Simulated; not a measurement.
# The antisite Mg_Si (site 2) in CaMg3Si4O12 (C2) at charge 0, part 2 of 2

Wanted: the geometry of Mg_Si (site 2) at charge 0 in CaMg3Si4O12 (C2), and the states that it brings. We take a cell of 80 host atoms with 1 Si taken out and 1 Mg put in.

Plane-wave PAW DFT, PBEsol; relaxation and single points of a defect supercell.

So far: Starting point; Relaxation, PBEsol.

### 3. Single point

Level of this step: plane-wave PAW DFT, PBEsol; single point of a neutral defect supercell on the structure relaxed with PBEsol.

The relaxed structure is kept and the sampling changed to a 2×2×2 shifted mesh. This run also reports how far each state near the gap is spread.

The sampling is now a 2×2×2 shifted mesh.

Input file q0.point/input.yaml:

```yaml
crystal:
  checkpoint: "../q0.relax_smeared.run"
  host: checkpoint
basis:
  ecutwfc: 420
  xc_grid: 2
hamiltonian:
  xc: pbesol
kpoints:
  mp_grid: { grid: [2, 2, 2], shift: [0.5, 0.5, 0.5] }
scf:
  occupations: { method: fermi_dirac, width: 0.01 }
  max_iter: 60
output:
  forces: true
  eigenvalues: true
  charged_corrections:
    epsilon: [[2.95, 0.0, 0.03], [0.0, 2.96, 0.0], [0.03, 0.0, 3.03]]
    static_epsilon: [[8.32, 0.0, -0.49], [0.0, 8.02, 0.0], [-0.49, 0.0, 7.21]]
    defect_position: [0.444148, 0.060062, 0.647038]
  eigenstates: { localisation: true }
  populations: true
  band_densities: [{ bands: [v1, v1] }, { bands: [c1, c1] }]
  write_density: true
  write_potential: true
  volumetric_format: npy
checkpoint:
  read: "../q0.relax_smeared.run"
  write: "../q0.point.run"
  compress: false
  write_wavefunctions: false
  write_every: 100000
```

Started as:

```console
> dft run input.yaml --threads 4 --pin off --max-ram 7536MiB --backend cpu --events-out ev --progress --plain --runs-dir out
```

Numbers of over 12 decimals in the logs are rounded to 6 here.

The program printed:

```text
[...]
crystal.checkpoint: the structure is that of <dir>, a `relax` run, at its step 11: its result, under pbesol at a charge of 0 e; 80 atoms read, 0 with a starting moment; crystal.structure_sha256 for this input is
[...]
Crystal: 80 atoms, lattice volume = 867.851 Å³
Basis set: ecut = 420 eV, 16945 PW (Γ), exchange–correlation on 144×144×180 points (8 copies of the dense FFT grid, shifted against one another)
Bands: 339, of which v1, the nominal top of the filled ones, is band 259 counted from 1 (258 counted from 0)
Symmetry: 1 space group operations
[...]
k-points: 4 of 8 (time reversal used)
[...]
Stability of the state it starts from, as read at its close in the unpolarized treatment: not read negative (Ritz values of 1 − χ₀K, real part plus size of imaginary part, from 1.1 to 1.2, by its mixing steps under no symmetry)
[...]
iter 1 solved again at ethr=6.12e-5 eV; its pass at ethr=3.10e-3 eV (dr2=3.17e-1 eV) is discarded
[...]
SCF iter  18: F=-68378.941909 eV  HF=-68378.941909 eV  |F-HF|=1.49e-8  |Δ(HF+E_count)|=   1.88e-9  Δρ=1.11e-6  dr2=1.70e-8  ethr=1.93e-11  ⟨swp⟩=6.0  Hψ=6064  notcnv=0
SCF 1 converged in 18 iterations: F = -68378.941909 eV  dr2 = 1.70e-8
[...]
SCF converged after 18 iterations
Free energy (F): -68378.941909 eV
[...]
Internal energy: -68378.921613 eV  (E = F + TS)
E sigma→0 (E₀):  -68378.931761 eV
Entropy (-TS):   -0.020296 eV (-0.254 meV/atom)
Fermi energy:    5.640036 eV
[...]
--- Forces (eV/Å), atoms counted from 1 ---
  atom   1  Ca     0.00090266     0.01433959     0.02477880
  atom   2  Ca     0.01961218    -0.02762944    -0.02830386
  [... 3 atoms left out ...]
  atom   6  Mg     0.03407253     0.01726650    -0.01940294
  [... 7 atoms left out ...]
  atom  14  Mg    -0.00600255     0.00107182    -0.00769218
  [... 7 atoms left out ...]
  atom  22  Mg    -0.02587447     0.01616829     0.01792596
  [... 3 atoms left out ...]
  atom  26  Si    -0.01565605     0.02438519    -0.01784712
  [... 11 atoms left out ...]
  atom  38  O     -0.06894150    -0.01838364     0.03968942
  [... 17 atoms left out ...]
  atom  56  O      0.00204425    -0.02201373     0.00662655
  [... 7 atoms left out ...]
  atom  64  O      0.00427716    -0.00819771     0.00968566
  [... 6 atoms left out ...]
  atom  71  O     -0.00402236     0.00309889     0.02410585
  [... 2 atoms left out ...]
  atom  74  O      0.01282471     0.01831989     0.00153360
  [... 6 atoms left out ...]
  max |Σ_I F_I| component: 5.11e-5 eV/Å
--- Band table (eV) ---
[...]
[... further k-points left out ...]
--- Löwdin populations: 80 sites ---
  site symbol       q [e]
     0     Ca      8.2548
     1     Ca      8.2483
  [... 3 atoms left out ...]
     5     Mg      8.4059
  [... 7 atoms left out ...]
    13     Mg      8.3710
  [... 7 atoms left out ...]
    21     Mg      8.4041
  [... 3 atoms left out ...]
    25     Si      2.4225
  [... 11 atoms left out ...]
    37      O      7.1996
  [... 17 atoms left out ...]
    55      O      7.0589
  [... 7 atoms left out ...]
    63      O      6.9692
  [... 6 atoms left out ...]
    70      O      7.0057
  [... 2 atoms left out ...]
    73      O      6.9736
  [... 6 atoms left out ...]
  spilling = 0.011236 (of n_electrons = 518.000000)
--- Band densities, each state counted as filled ---
  window                                       electrons  max residual (eV)  cut levels
  bands: [v1, v1]                               2.000000             4.1e-9           0
  bands: [c1, c1]                               2.000000             5.3e-8           0
```

The job ended after 2.2 min (4 threads of Arm Neoverse V2, shared host; peak memory 4.9 GiB; 8.2 min of CPU time).

Reading the cycles: dr2 is the Hartree energy of the density residual (eV), the measure of convergence; HF is the Harris–Foulkes estimate of the energy, which meets the free energy F at convergence.

Under PBEsol at a 2×2×2 shifted mesh the largest force component on this structure is 0.07 eV/Å.

States next to the filling edge at the first k-point, on the run's own zero (eigenstates.tsv). The participation number counts the atoms that a state is spread over, of 80; bands count from 0.

| spin | band | energy (eV) | occupation | participation | largest share on | share |
| --- | --- | --- | --- | --- | --- | --- |
| both | 253 | 5.463 | 2.00 | 19.9 | O63 | 0.11 |
| both | 254 | 5.494 | 2.00 | 10.5 | O38 | 0.27 |
| both | 255 | 5.535 | 2.00 | 15.8 | O38 | 0.17 |
| both | 256 | 5.587 | 1.99 | 16.7 | O56 | 0.12 |
| both | 257 | 5.608 | 1.92 | 13.6 | O56 | 0.15 |
| both | 258 | 5.626 | 1.60 | 11.2 | O38 | 0.25 |
| both | 259 | 5.682 | 0.03 | 8.8 | O56 | 0.29 |
| both | 260 | 10.905 | 0.00 | 64.5 | Mg16 | 0.04 |
| both | 261 | 12.178 | 0.00 | 40.6 | Mg16 | 0.08 |
| both | 262 | 12.326 | 0.00 | 23.5 | Mg13 | 0.14 |
| both | 263 | 12.611 | 0.00 | 34.8 | Mg14 | 0.10 |

Löwdin populations of the atoms near the centre, and their excess over far atoms of the same element, which can also hold differences between inequivalent host sites (the log counts sites from 0):

| atom | distance from the centre (Å) | electrons | excess |
| --- | --- | --- | --- |
| Mg22 | 0.23 | 8.404 | 0.010 |
| O74 | 1.77 | 6.974 | 0.027 |
| O38 | 1.86 | 7.200 | 0.253 |
| O56 | 1.87 | 7.059 | 0.113 |
| O71 | 2.16 | 7.006 | 0.059 |
| Si26 | 2.97 | 2.422 | 0.027 |
| Mg14 | 3.22 | 8.371 | -0.023 |
| Ca1 | 3.22 | 8.255 | 0.012 |

Electrostatic potential energy in the ac plane at fractional y = 0.060, through the centre, with atoms of Ca and Si and Mg and O within 0.45 Å of it. With pseudopotentials it is smooth inside the atoms' cores, unlike the true potential.

Values in eV, 13 rows by 16 columns, each cell a mean:
```
  5   0   5   9   4 -22 -28  -4   9  12  12  10   4  -6   1   8
 -7  -8   8  11  10  -2 -23 -16   5   9   7  10   7  -9 -15   4
 -2 -25  -4  11  12  12   9   8   9   4 -31 -20   9   9   7   8
 11   7   4   8  11   9   3   3   9  11   4  -7   1   7  11  12
 12  11   9   9   3   3 -13 -38 -16   8  10   6  -3  -1   9  12
  7   9  11  11   8   4   7  -4  -6   7  11  11  -4 -34 -10   9
  2   0   7  10   3 -12  -8   5  10  11  11   8   2  -3   2   8
  2   5   8  10   6 -20 -38 -16   7  11  11   9  -4 -20  -1   8
-24 -25   7  11  12   9   1   0   7   9  -8  -3   8   5   5   7
  9   0   6  10  11   8   6   9  11  11 -10 -30   0  10  11  11
 12   9   6   8   8  -3 -32 -25   2  11  10   4  -1   4  10  12
 11  12  11  11  10   6 -12 -29 -12   8  11  10  -1 -15   4  11
  3   4   9  11   8   6   7   7   7  10  12  11   6 -22 -19   7
```
Columns run along a (10.3 Å; values clipped at the 3rd and 97th percentile), rows up along c (13.2 Å). Atoms in or near the plane, at fractional coordinates: Ca at (0.39, 0.41), Ca at (0.40, 0.90), Si at (0.44, 0.15), Mg at (0.47, 0.63), O at (0.05, 0.35), O at (0.07, 0.84), O at (0.85, 0.06), O at (0.84, 0.57), O at (0.69, 0.28), O at (0.67, 0.79).

Valence density in the ac plane at fractional y = 0.060, through the centre, with atoms of Ca and Si and Mg and O within 0.45 Å of it. It is the smooth field of the valence electrons, not physical close to the nuclei.

Values in e/Å³, 13 rows by 16 columns, each cell a mean:
```
 0  0  0  0  0  2  3  1  0  0  0  0  0  1  0  0
 2  2  0  0  0  1  2  1  0  0  1  0  0  1  1  0
 1  4  1  0  0  0  0  0  0  1  5  3  0  0  0  0
 0  0  0  0  0  0  0  0  0  0  1  1  0  0  0  0
 0  0  0  0  1  1  2 13  3  0  0  0  1  1  0  0
 0  0  0  0  0  1  0  1  1  0  0  0  1  5  2  0
 0  0  0  0  0  1  1  0  0  0  0  0  0  1  1  0
 1  0  0  0  0  2  4  1  0  0  0  0  0  2  0  0
 4  4  1  0  0  0  0  0  0  0  2  1  0  0  0  0
 0  1  0  0  0  0  0  0  0  0  2  4  1  0  0  0
 0  0  0  0  0  0  0  0  0  0  0  0  0  0  0  0
 0  0  0  0  0  1  0  0  0  0  0  0  1  2  1  0
 0  0  0  0  0  0  0  0  0  0  0  0  1  4  3  0
```
Columns run along a (10.3 Å), rows up along c (13.2 Å). Atoms in or near the plane, at fractional coordinates: Ca at (0.39, 0.41), Ca at (0.40, 0.90), Si at (0.44, 0.15), Mg at (0.47, 0.63), O at (0.05, 0.35), O at (0.07, 0.84), O at (0.85, 0.06), O at (0.84, 0.57), O at (0.69, 0.28), O at (0.67, 0.79).

### 4. Results

```json
{"charge": "0", "total moment": "none, the run has no spin polarisation", "energy over the lowest state of this charge, uncorrected": "0.31 eV", "energy gained in the first finished relaxation of this state as set up": "5.83 eV, from the randomly displaced start", "largest displacement from the ideal sites": "0.63 Å", "neighbours of Mg22": "O 1.88, O 1.89, O 1.94, O 1.96, O 3.06, Si 3.10 Å", "move of Mg22 off its site": "0.23 Å", "states at the filling edge": "filled in part"}
```

What this shows: At charge 0 the cell relaxes by 5.83 eV from its start (a figure that depends in part on that start) in its first finished relaxation; after the last one (PBEsol) atoms stand up to 0.63 Å from the ideal sites. Another run of this charge, with another spin or start, lies 0.31 eV lower under PBEsol at a 2×2×2 shifted mesh, so this is not the ground state. The energy fell by 5.830 eV from the randomly displaced start; against the sites as typed, O71 ends farthest off, by 0.63 Å, once the mean shift is taken out. Under PBEsol at a 2×2×2 shifted mesh, some levels at the filling edge are filled in part, under a smearing of 0.01 eV. Fixed occupations did not converge here, and a width of 0.01 eV did. Keep in mind: PBEsol makes the gap too small and tends to spread out bound carriers.

[Logs are printed without paths, hosts, clocks, repeated set-up lines and the standing remarks that a program may print on its own settings, such as how far it seeks lower states.]

[Hosts, paths, dates, database ids (printed as entryN), source tags and the programs' standing remarks are cut or masked in the printed files.]

[A defect's name tells the site on which it was built; relaxed atoms can leave that site.]

[For some hosts the program warned that the k-mesh of the response run may be too coarse for force constants and the static dielectric constant; such warnings are not shown here.]
